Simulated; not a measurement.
## V_C (0) in a 80-atom cell of MgB2C2 (Pnnm)

One charge state (0) of a vacancy in MgB2C2 (Pnnm), run in a cell of 80 host atoms with 1 C taken out.

Method: plane-wave PAW DFT, PBEsol; relaxation and single points of a defect supercell.

## 1. Starting point

The cell holds 79 atoms: 16 Mg, 32 B and 31 C. Its edges and angles: a = 8.529 Å, b = 8.529 Å, c = 11.064 Å, α = 90.0°, β = 90.0°, γ = 65.6°. It derives from MgB2C2 (space group Pnnm). Nearest the centre at fractional (0.497, 0.282, 0.625): B45 at 1.57 Å, B71 at 1.59 Å, B52 at 1.59 Å, Mg44 at 2.33 Å, Mg63 at 2.33 Å, Mg42 at 2.39 Å, C77 at 2.72 Å, C57 at 2.72 Å.

As a file:

```xyz
79
Lattice="4.6170 7.1710 0.0000 -4.6170 7.1710 0.0000 0.0000 0.0000 11.0636" Properties=species:S:1:pos:R:3 pbc="T T T"
Mg   -2.3085    3.5855    1.3829
Mg    2.3085    3.5855    1.3829
Mg    0.0000    0.0000    0.0000
Mg    0.0000    7.1710    0.0000
B    -0.5350    5.2320    1.3829
B    -0.5350   12.4030    1.3829
B     0.5350    1.9390    1.3829
B     0.5350    9.1100    1.3829
B    -1.7735    8.8175    0.0000
B     2.8435    8.8175    0.0000
B    -2.8435    5.5245    0.0000
B     1.7735    5.5245    0.0000
C    -0.9958    1.5835    1.3829
C    -0.9958    8.7545    1.3829
C     0.9958    5.5875    1.3829
C     0.9958   12.7585    1.3829
C    -1.3128    5.1690    0.0000
C     3.3043    5.1690    0.0000
C    -3.3043    9.1730    0.0000
C     1.3128    9.1730    0.0000
Mg   -2.3085    3.5855    4.1488
Mg    2.3085    3.5855    4.1488
Mg    0.0000    0.0000    2.7659
Mg    0.0000    7.1710    2.7659
B    -0.5350    5.2320    4.1488
B    -0.5350   12.4030    4.1488
B     0.5350    1.9390    4.1488
B     0.5350    9.1100    4.1488
B    -1.7735    8.8175    2.7659
B     2.8435    8.8175    2.7659
B    -2.8435    5.5245    2.7659
B     1.7735    5.5245    2.7659
C    -0.9958    1.5835    4.1488
C    -0.9958    8.7545    4.1488
C     0.9958    5.5875    4.1488
C     0.9958   12.7585    4.1488
C    -1.3128    5.1690    2.7659
C     3.3043    5.1690    2.7659
C    -3.3043    9.1730    2.7659
C     1.3128    9.1730    2.7659
Mg   -2.3085    3.5855    6.9147
Mg    2.3085    3.5855    6.9147
Mg    0.0000    0.0000    5.5318
Mg    0.0000    7.1710    5.5318
B    -0.5350    5.2320    6.9147
B    -0.5350   12.4030    6.9147
B     0.5350    1.9390    6.9147
B     0.5350    9.1100    6.9147
B    -1.7735    8.8175    5.5318
B     2.8435    8.8175    5.5318
B    -2.8435    5.5245    5.5318
B     1.7735    5.5245    5.5318
C    -0.9958    1.5835    6.9147
C    -0.9958    8.7545    6.9147
C     0.9958   12.7585    6.9147
C    -1.3128    5.1690    5.5318
C     3.3043    5.1690    5.5318
C    -3.3043    9.1730    5.5318
C     1.3128    9.1730    5.5318
Mg   -2.3085    3.5855    9.6806
Mg    2.3085    3.5855    9.6806
Mg    0.0000    0.0000    8.2977
Mg    0.0000    7.1710    8.2977
B    -0.5350    5.2320    9.6806
B    -0.5350   12.4030    9.6806
B     0.5350    1.9390    9.6806
B     0.5350    9.1100    9.6806
B    -1.7735    8.8175    8.2977
B     2.8435    8.8175    8.2977
B    -2.8435    5.5245    8.2977
B     1.7735    5.5245    8.2977
C    -0.9958    1.5835    9.6806
C    -0.9958    8.7545    9.6806
C     0.9958    5.5875    9.6806
C     0.9958   12.7585    9.6806
C    -1.3128    5.1690    8.2977
C     3.3043    5.1690    8.2977
C    -3.3043    9.1730    8.2977
C     1.3128    9.1730    8.2977
```

Screening for the image-charge correction: ε∞ = (10.49, 6.47, 9.37), ε0 = (15.98, 10.31, 13.23), computed on the host (DFPT, PBEsol).

The cell's shortest repeat is 8.5 Å.

## 2. Relaxing the atoms, PBEsol

Random displacements of about 0.05 Å break the site symmetry at the start, so that the relaxation can reach a distorted minimum if there is one. Forces are taken at the zone centre alone.

Contents of q0.relax/input.yaml:

```yaml
crystal:
  lattice:
    - [4.61704896, 7.1710112, 0.0]
    - [-4.61704896, 7.1710112, 0.0]
    - [0.0, 0.0, 2.76589616]
  atoms:
    - { symbol: Mg, position: [0.0, 0.5, 0.5] }
    - { symbol: Mg, position: [0.5, 0.0, 0.5] }
    - { symbol: Mg, position: [0.0, 0.0, 0.0] }
    - { symbol: Mg, position: [0.5, 0.5, 0.0] }
    - { symbol: B, position: [0.30686491, 0.42274145, 0.5] }
    - { symbol: B, position: [0.80686491, 0.92274145, 0.5] }
    - { symbol: B, position: [0.19313509, 0.07725855, 0.5] }
    - { symbol: B, position: [0.69313509, 0.57725855, 0.5] }
    - { symbol: B, position: [0.42274145, 0.80686491, 0.0] }
    - { symbol: B, position: [0.92274145, 0.30686491, 0.0] }
    - { symbol: B, position: [0.07725855, 0.69313509, 0.0] }
    - { symbol: B, position: [0.57725855, 0.19313509, 0.0] }
    - { symbol: C, position: [0.00257364, 0.21824658, 0.5] }
    - { symbol: C, position: [0.50257364, 0.71824658, 0.5] }
    - { symbol: C, position: [0.49742636, 0.28175342, 0.5] }
    - { symbol: C, position: [0.99742636, 0.78175342, 0.5] }
    - { symbol: C, position: [0.21824658, 0.50257364, 0.0] }
    - { symbol: C, position: [0.71824658, 0.00257364, 0.0] }
    - { symbol: C, position: [0.28175342, 0.99742636, 0.0] }
    - { symbol: C, position: [0.78175342, 0.49742636, 0.0] }
  supercell: [1, 1, 4]
  defects: [{ vacancy: 54 }]
basis:
  ecutwfc: 420
  xc_grid: 2
hamiltonian:
  xc: pbesol
kpoints:
  mp_grid: { grid: [1, 1, 1] }
scf:
  occupations: { method: fixed }
  max_iter: 60
output:
  forces: true
  charged_corrections:
    epsilon: [10.49, 6.47, 9.37]
    static_epsilon: [15.98, 10.31, 13.23]
relax:
  f_tol: 0.02
  max_steps: 80
  random_displacement: { amplitude: 0.05, seed: 6866 }
checkpoint:
  write: "../q0.relax.run"
  compress: false
  write_wavefunctions: true
  write_every: 100000
```

Command:

```bash
$ dft run input.yaml --threads 4 --pin off --max-ram 6594MiB --backend cpu --events-out ev --progress --plain --runs-dir out
```

Numbers of over 12 decimals in the logs are rounded to 6 here.

The program printed:

```text
[... repeated set-up lines and file paths are left out, and long positions are rounded to six places ...]
Engine: dft, aarch64-unknown-linux-gnu
Pseudopotentials: kind: paw
Pseudopotential: Mg, paw, valence charge 10, recommended cutoff 420 eV (normal), Mg.paw
Pseudopotential: B, paw, valence charge 3, recommended cutoff 420 eV (normal), B.paw
Pseudopotential: C, paw, valence charge 4, recommended cutoff 420 eV (normal), C.paw
Functional definition: PBEsol
  exchange = pbesol_x
  correlation = pbesol_c
Crystal: 79 atoms, lattice volume = 732.606 Å³
Basis set: ecut = 420 eV, 14317 PW (Γ), exchange–correlation on 120×120×150 points (8 copies of the dense FFT grid, shifted against one another)
Bands: 269, of which v1, the nominal top of the filled ones, is band 190 counted from 1 (189 counted from 0)
Symmetry: 1 space group operations
k-points: 1
Non-local potential: Mg, projectors of the file, l = 0: 3, l = 1: 2, l = 2: 1
Non-local potential: B, projectors of the file, l = 0: 2, l = 1: 2, l = 2: 1
Non-local potential: C, projectors of the file, l = 0: 2, l = 1: 2, l = 2: 1
PAW form: soft (Blöchl's): semilocal exchange-correlation on the pseudo side does not see the compensation charge
PAW frozen core: Mg, regenerated for the run's functional, and the local potential with it (the file was generated under x = pbe(κ = 0.804, μ = 0.219515), c = pbe(β = 0.066725))
PAW frozen core: B, regenerated for the run's functional, and the local potential with it (the file was generated under x = pbe(κ = 0.804, μ = 0.219515), c = pbe(β = 0.066725))
PAW frozen core: C, regenerated for the run's functional, and the local potential with it (the file was generated under x = pbe(κ = 0.804, μ = 0.219515), c = pbe(β = 0.066725))
PAW one-centre angular grid: Mg, 110 points (default); XC on 64 Gauss nodes
PAW one-centre angular grid: B, 110 points (default); XC on 64 Gauss nodes
PAW one-centre angular grid: C, 110 points (default); XC on 64 Gauss nodes
Initial density: superposition of atomic densities (neutral atoms: chi_scale 0, normalization atom), corrected by the library's trained network
Initial wavefunctions: pseudopotential atomic-orbital guess
Functional: x = pbesol(κ = 0.804, μ = 0.123457), c = pbesol(β = 0.046)
SCF iter   1: F=—  HF=-43131.058363 eV  |F-HF|=—  |Δ(HF+E_count)|=         —  Δρ=8.58e-3  dr2=8.56e-1  ethr=1.77e-3  ⟨swp⟩=5.0  Hψ=874  notcnv=0  defer=74
preconditioner: auto → Resta (q_TF=auto, 2.446 Å⁻¹)  ε∞=4.2  [insulator: Δε(μ)=0.482 eV  Ē_g=12.186 eV  n_scr=194 (ndim 8)  ℏωp=21.8 eV  f_vac=0.004  ε∞_Penn≈4.2]
SCF iter   2: F=—  HF=-43130.895067 eV  |F-HF|=—  |Δ(HF+E_count)|=   1.63e-1  Δρ=4.54e-3  dr2=1.77e-1  ethr=2.25e-4  ⟨swp⟩=2.0  Hψ=279  notcnv=0  defer=77
SCF iter   3: F=—  HF=-43130.853347 eV  |F-HF|=—  |Δ(HF+E_count)|=   4.17e-2  Δρ=1.28e-3  dr2=2.67e-2  ethr=4.65e-5  ⟨swp⟩=2.0  Hψ=287  notcnv=0  defer=77
SCF iter   4: F=—  HF=-43130.849496 eV  |F-HF|=—  |Δ(HF+E_count)|=   3.85e-3  Δρ=3.85e-4  dr2=2.27e-3  ethr=7.04e-6  ⟨swp⟩=2.0  Hψ=286  notcnv=0  defer=77
SCF iter   5: F=—  HF=-43130.849595 eV  |F-HF|=—  |Δ(HF+E_count)|=   9.82e-5  Δρ=1.72e-4  dr2=5.59e-4  ethr=5.98e-7  ⟨swp⟩=2.0  Hψ=317  notcnv=0  defer=77
SCF iter   6: F=—  HF=-43130.849579 eV  |F-HF|=—  |Δ(HF+E_count)|=   1.53e-5  Δρ=6.90e-5  dr2=8.39e-5  ethr=1.47e-7  ⟨swp⟩=2.0  Hψ=269  notcnv=0  defer=77
SCF iter   7: F=-43130.849578 eV  HF=-43130.849578 eV  |F-HF|=2.99e-7  |Δ(HF+E_count)|=   1.28e-6  Δρ=2.17e-5  dr2=5.25e-6  ethr=2.63e-9  ⟨swp⟩=3.0  Hψ=868  notcnv=0
SCF 1 converged in 7 iterations: F = -43130.849578 eV  dr2 = 5.25e-6
  greatest PAW one-centre occupation: 1.000 electrons in one spin orbital (limit 2), on the Mg atom at site 62 (counted from 0), in its partial waves of l = 0
relax step   1: F+E_penalty+E_count = -43130.84957823 eV  Δ(F+E_penalty+E_count) = +0.000e0 eV  max|allowed force component| = 3.109e0 eV/Å  Δτ_max = 0.0000 Å  (7 SCF iters, dr2 threshold 1.00e-5 eV, accepted)
[... the SCF cycles and remarks between the steps are left out from here to the last step ...]
relax step   2: F+E_penalty+E_count = -43133.04566031 eV  Δ(F+E_penalty+E_count) = -2.196e0 eV  max|allowed force component| = 1.467e0 eV/Å  Δτ_max = 0.0993 Å  (6 SCF iters, dr2 threshold 1.00e-4 eV, accepted)
relax step   3: F+E_penalty+E_count = -43133.41270665 eV  Δ(F+E_penalty+E_count) = -3.670e-1 eV  max|allowed force component| = 5.338e-1 eV/Å  Δτ_max = 0.2000 Å  (6 SCF iters, dr2 threshold 1.00e-4 eV, accepted)
relax step   4: F+E_penalty+E_count = -43133.66956886 eV  Δ(F+E_penalty+E_count) = -2.569e-1 eV  max|allowed force component| = 4.516e-1 eV/Å  Δτ_max = 0.1544 Å  (6 SCF iters, dr2 threshold 3.77e-5 eV, accepted)
relax step   5: F+E_penalty+E_count = -43133.76909830 eV  Δ(F+E_penalty+E_count) = -9.953e-2 eV  max|allowed force component| = 1.302e-1 eV/Å  Δτ_max = 0.0783 Å  (5 SCF iters, dr2 threshold 2.70e-5 eV, accepted)
relax step   6: F+E_penalty+E_count = -43133.79496391 eV  Δ(F+E_penalty+E_count) = -2.587e-2 eV  max|allowed force component| = 6.467e-2 eV/Å  Δτ_max = 0.0280 Å  (6 SCF iters, dr2 threshold 1.41e-6 eV, accepted)
relax step   7: F+E_penalty+E_count = -43133.79852679 eV  Δ(F+E_penalty+E_count) = -3.563e-3 eV  max|allowed force component| = 3.316e-2 eV/Å  Δτ_max = 0.0131 Å  (6 SCF iters, accepted)
SCF iter   1: F=—  HF=-43133.800105 eV  |F-HF|=—  |Δ(HF+E_count)|=         —  Δρ=5.52e-4  dr2=2.45e-3  ethr=4.73e-6  ⟨swp⟩=5.0  Hψ=484  notcnv=0  defer=77
SCF iter   2: F=—  HF=-43133.799556 eV  |F-HF|=—  |Δ(HF+E_count)|=   5.50e-4  Δρ=2.74e-4  dr2=4.50e-4  ethr=6.45e-7  ⟨swp⟩=2.0  Hψ=289  notcnv=0  defer=77
SCF iter   3: F=—  HF=-43133.799428 eV  |F-HF|=—  |Δ(HF+E_count)|=   1.27e-4  Δρ=5.55e-5  dr2=2.92e-5  ethr=1.18e-7  ⟨swp⟩=2.0  Hψ=365  notcnv=0  defer=74
SCF iter   4: F=—  HF=-43133.799609 eV  |F-HF|=—  |Δ(HF+E_count)|=   1.80e-4  Δρ=1.57e-5  dr2=1.94e-6  ethr=7.70e-9  ⟨swp⟩=2.0  Hψ=330  notcnv=0  defer=74
SCF iter   5: F=—  HF=-43133.799609 eV  |F-HF|=—  |Δ(HF+E_count)|=   1.20e-7  Δρ=4.75e-6  dr2=2.46e-7  ethr=5.09e-10  ⟨swp⟩=2.0  Hψ=365  notcnv=0  defer=74
SCF iter   6: F=-43133.799609 eV  HF=-43133.799609 eV  |F-HF|=4.45e-9  |Δ(HF+E_count)|=   9.97e-9  Δρ=1.34e-6  dr2=2.16e-8  ethr=2.63e-11  ⟨swp⟩=4.0  Hψ=786  notcnv=0
SCF 8 converged in 6 iterations: F = -43133.799609 eV  dr2 = 2.16e-8
relax step   8: F+E_penalty+E_count = -43133.79960890 eV  Δ(F+E_penalty+E_count) = -1.082e-3 eV  max|allowed force component| = 1.251e-2 eV/Å  Δτ_max = 0.0111 Å  (6 SCF iters, accepted)
NSCF: frozen V_eff on 1 k-points
the band table was solved once a step of the walk had ended and its energy, with any forces and stress, was formed, with the checks that follow a solve (1268 applications of the Hamiltonian). They found nothing against the state; [...]
SCF converged after 6 iterations
Free energy (F): -43133.799609 eV
Harris-Foulkes:  -43133.799609 eV  (|F-HF|=4.45e-9)
Internal energy: -43133.799609 eV  (E = F + TS)
E sigma→0 (E₀):  -43133.799609 eV
Fermi energy:    8.721373 eV
--- Per-component energies (eV) ---
  E_band       = -4908.976291
  E_kinetic    = 5595.385265
  E_local      = -30288.732548  (includes V_loc(G=0)·N_el)
  E_nonlocal   = 2744.241326
  E_hartree    = 10711.810599
  E_xc         = -2984.538245
  E_vxc        = -3684.609605  (∫ρ·V_xc dr)
  E_paw        = -9857.151124  (= ΣΔE_a)
  E_vpaw       = -698.878124  (= ΣTr[D̂ρ^β])
  E_aug_tail   = 0.000142  (compensation charges beyond the density's cutoff)
  E_ewald      = -19056.881687
  E_core_change = 2.066662  (= ΣΔE_core)
  E_smearing   = -0.000000  (= −TS)
  E_closure    = 0.000000  (closes the sum)
  Σ components = -43133.799609   (vs F -43133.799609, Δ=0.00e0)
--- Forces (eV/Å), atoms counted from 1 ---
  atom   1  Mg    -0.00054416     0.00252417    -0.00038140
  atom   2  Mg     0.00409733     0.00624426     0.00084307
  [... 39 atoms left out ...]
  atom  42  Mg     0.01251110    -0.00314281    -0.00071110
  [... 1 atom left out ...]
  atom  44  Mg    -0.00587827     0.00517927     0.00301337
  atom  45  B      0.00984979     0.00854430    -0.00148172
  [... 6 atoms left out ...]
  atom  52  B     -0.00447562    -0.00266731     0.01120271
  [... 3 atoms left out ...]
  atom  56  C     -0.01182654     0.00128079    -0.00446494
  atom  57  C      0.00132566     0.00238371    -0.00566759
  [... 5 atoms left out ...]
  atom  63  Mg    -0.00307912     0.00514176    -0.00250624
  [... 7 atoms left out ...]
  atom  71  B     -0.00722502    -0.00028129    -0.00338013
  [... 4 atoms left out ...]
  atom  76  C     -0.01039909    -0.00341611     0.00186251
  atom  77  C      0.00108049     0.00017770     0.00380724
  [... 2 atoms left out ...]
  max |Σ_I F_I| component: 6.05e-5 eV/Å
--- Band table (eV) ---
  k-point 0: bands = ["-66.9474", "-66.9449", "-66.9354", "-66.8994", [... 261 left out ...] "16.9740", "17.1183", "17.2579", "17.3085"]
--- Relaxed structure (8 steps of the walk, 8 accepted, 0 SCFs on fresh bases) ---
  F+E_penalty+E_count = -43133.79960890 eV   max|allowed force component| = 1.251e-2 eV/Å
  atoms:
    - { symbol: Mg, position: [-0.000552, 0.496120, 0.124569] }
    - { symbol: Mg, position: [0.497561, 0.001534, 0.124527] }
    [... 39 atoms left out ...]
    - { symbol: Mg, position: [0.486097, 0.023945, 0.624531] }
    [... 1 atom left out ...]
    - { symbol: Mg, position: [0.490898, 0.508087, 0.501569] }
    - { symbol: B, position: [0.320387, 0.407351, 0.624684] }
    [... 6 atoms left out ...]
    - { symbol: B, position: [0.576526, 0.193171, 0.489662] }
    [... 3 atoms left out ...]
    - { symbol: C, position: [0.223869, 0.496520, 0.500146] }
    - { symbol: C, position: [0.715615, 0.010700, 0.502189] }
    [... 5 atoms left out ...]
    - { symbol: Mg, position: [0.490836, 0.508229, 0.747597] }
    [... 7 atoms left out ...]
    - { symbol: B, position: [0.575905, 0.193383, 0.759049] }
    [... 4 atoms left out ...]
    - { symbol: C, position: [0.223833, 0.496752, 0.749084] }
    - { symbol: C, position: [0.715468, 0.010840, 0.746864] }
    [... 2 atoms left out ...]
```

The job ended after 27 s (4 threads of Arm Neoverse V2, shared host; peak memory 0.92 GiB).

The steps of the relaxation:

```
step  energy less that of the first step (eV)  largest force component (eV/Å)
   1                                   0.0000                          3.1093
   2                                  -2.1961                          1.4670
   3                                  -2.5631                          0.5338
   4                                  -2.8200                          0.4516
   5                                  -2.9195                          0.1302
   6                                  -2.9454                          0.0647
   7                                  -2.9489                          0.0332
   8                                  -2.9500                          0.0125
```

The atoms that moved most (Å, from the sites as typed, ahead of the random displacement, the mean shift of all atoms taken out):

```
atom      dx      dy      dz  length
Mg42  -0.171   0.077   0.000   0.188
 B45   0.137  -0.008   0.001   0.137
Mg41   0.137  -0.010   0.000   0.137
 B52   0.000   0.000  -0.109   0.109
 B71  -0.004  -0.003   0.105   0.105
Mg63  -0.077  -0.001  -0.022   0.080
Mg44  -0.076  -0.002   0.022   0.079
 C77  -0.048   0.045  -0.030   0.072
```

The largest force component ends at 0.0125 eV/Å, within the tolerance of 0.02 eV/Å. The energy fell by 2.95 eV, counted from the randomly displaced start.

Neighbours of the ideal centre at the end:

```
atom  distance (Å)
 B45         1.445
 B71         1.673
 B52         1.687
Mg42         2.241
Mg63         2.342
Mg44         2.346
 C77         2.657
 C57         2.663
 C76         2.674
 C56         2.678
```

(Part 1 of 2 ends here.)

[Logs are printed without paths, hosts, clocks, repeated set-up lines and the standing remarks that a program may print on its own settings, such as how far it seeks lower states.]

[Hosts, paths, dates, database ids (printed as entryN), source tags and the programs' standing remarks are cut or masked in the printed files.]

[A defect's name tells the site on which it was built; relaxed atoms can leave that site.]

[For some hosts the program warned that the k-mesh of the response run may be too coarse for force constants and the static dielectric constant; such warnings are not shown here.]
